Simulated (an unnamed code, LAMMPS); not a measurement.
**What do other settings change for liquid calcium in ammonia at 230 K (111 atoms)?**

Density of this cell: 0.660 g/cm³. The cell holds 111 atoms: 27 N, 81 H and 3 Ca. Cell: a = 11.343 Å, b = 11.343 Å, c = 11.343 Å, α = 90.0°, β = 90.0°, γ = 90.0°. 27 NH3, 3 Ca placed at random, at 0.66 g/cm³; overlaps pushed apart, then 10 ps at 330 K with divalent ions of Li, Roberts, Chakravorty and Merz (J. Chem. Theory Comput. 9, 2733 (2013)); MMFF94 bonds, angles, torsions, charges and radii (Halgren, J. Comput. Chem. 17, 490 (1996)) in harmonic and 12-6 forms; charges of ions scaled by 0.5. Snapshot after 20 ps at 230 K and fixed volume.

Geometry: as built.

Reference run: Kohn-Sham DFT, PBE, PAW (set soft_2), plane waves (unnamed code), cutoff 420 eV, Γ point, gaussian smearing of 0.025 eV.

```
r.m.s. force component                           : 0.711 eV/Å
pressure                                         : 1.948 GPa
spacing of highest filled and lowest empty level : 0.0229 eV
SCF cycles                                       : 22
time                                             : 36 s on 4 threads of Arm Neoverse N1, shared host
```

In doubt: the hybrid run may have settled on a false gap or state (in some of the runs), so the values of those runs are not to be relied on.

**Question.** The same geometry is run again with each of these changes. How far do the results move, and how long does each run take?
- functional r2SCAN (500 eV)
- accuracy high
- cutoff 300 eV
- cutoff 200 eV
- dispersion D3(BJ)+ATM
- functional HSE06

Differences are against the plane-wave reference (Kohn-Sham DFT, PBE, PAW (set soft_2), plane waves), whose r.m.s. force component is 0.711 eV/Å. Energies are set beside the reference only for runs with its functional, potentials and electron count. The program adds a Pulay correction for the finite basis to its stress, so pressure follows the cutoff otherwise than in a code without one. Times are for 4 threads of Arm Neoverse N1, shared host. The reference's time includes ELF and grids, which some other runs skip.

| run | Δ force, r.m.s. (meV/Å) | share of r.m.s. force (%) | Δ energy (meV/atom) | Δ pressure (GPa) | cycles | time | host memory (GiB) |
| --- | --- | --- | --- | --- | --- | --- | --- |
| reference | - | - | - | - | 22 | 36 s | 1.4 |
| functional r2SCAN (500 eV) | 196 | 27.6 | - | -1.46 | 21 | 2.2 min | 3.9 |
| accuracy high | 0.019 | 0.0027 | 0 | 0 | 29 | 44 s | 1.5 |
| cutoff 300 eV | 31.4 | 4.42 | 97.0 | 0.087 | 23 | 24 s | 0.99 |
| cutoff 200 eV | 219 | 30.8 | 949 | -1.05 | 27 | 15 s | 0.65 |
| dispersion D3(BJ)+ATM | 6.56 | 0.922 | - | -0.434 | 22 | 37 s | 1.4 |
| functional HSE06 | 252 | 35.4 | - | -1.36 | 73 | 21 min | 3.0 |

Among the changes of functional, dispersion, potentials or spin set against this reference that can be judged, functional r2SCAN (500 eV) moves the forces most, by 196 meV/Å r.m.s. (28 %). Left aside, for changing more than the model or being in doubt: functional HSE06 (252 meV/Å). Among numerical settings the force difference runs from 0.019 meV/Å (accuracy high) to 219 meV/Å (cutoff 200 eV). 

[Logs are printed without paths, hosts, clocks, repeated set-up lines and the standing remarks that a program may print on its own settings, such as how far it seeks lower states.]

[Hosts, paths, dates, database ids (printed as entryN), source tags and the programs' standing remarks are cut or masked in the printed files.]

[The MMFF94 radii named for the starting cell were scaled by 0.96; in molecules described by MMFF94, hydrogen bound to N, O or S took a small fixed 12-6 site in their place.]
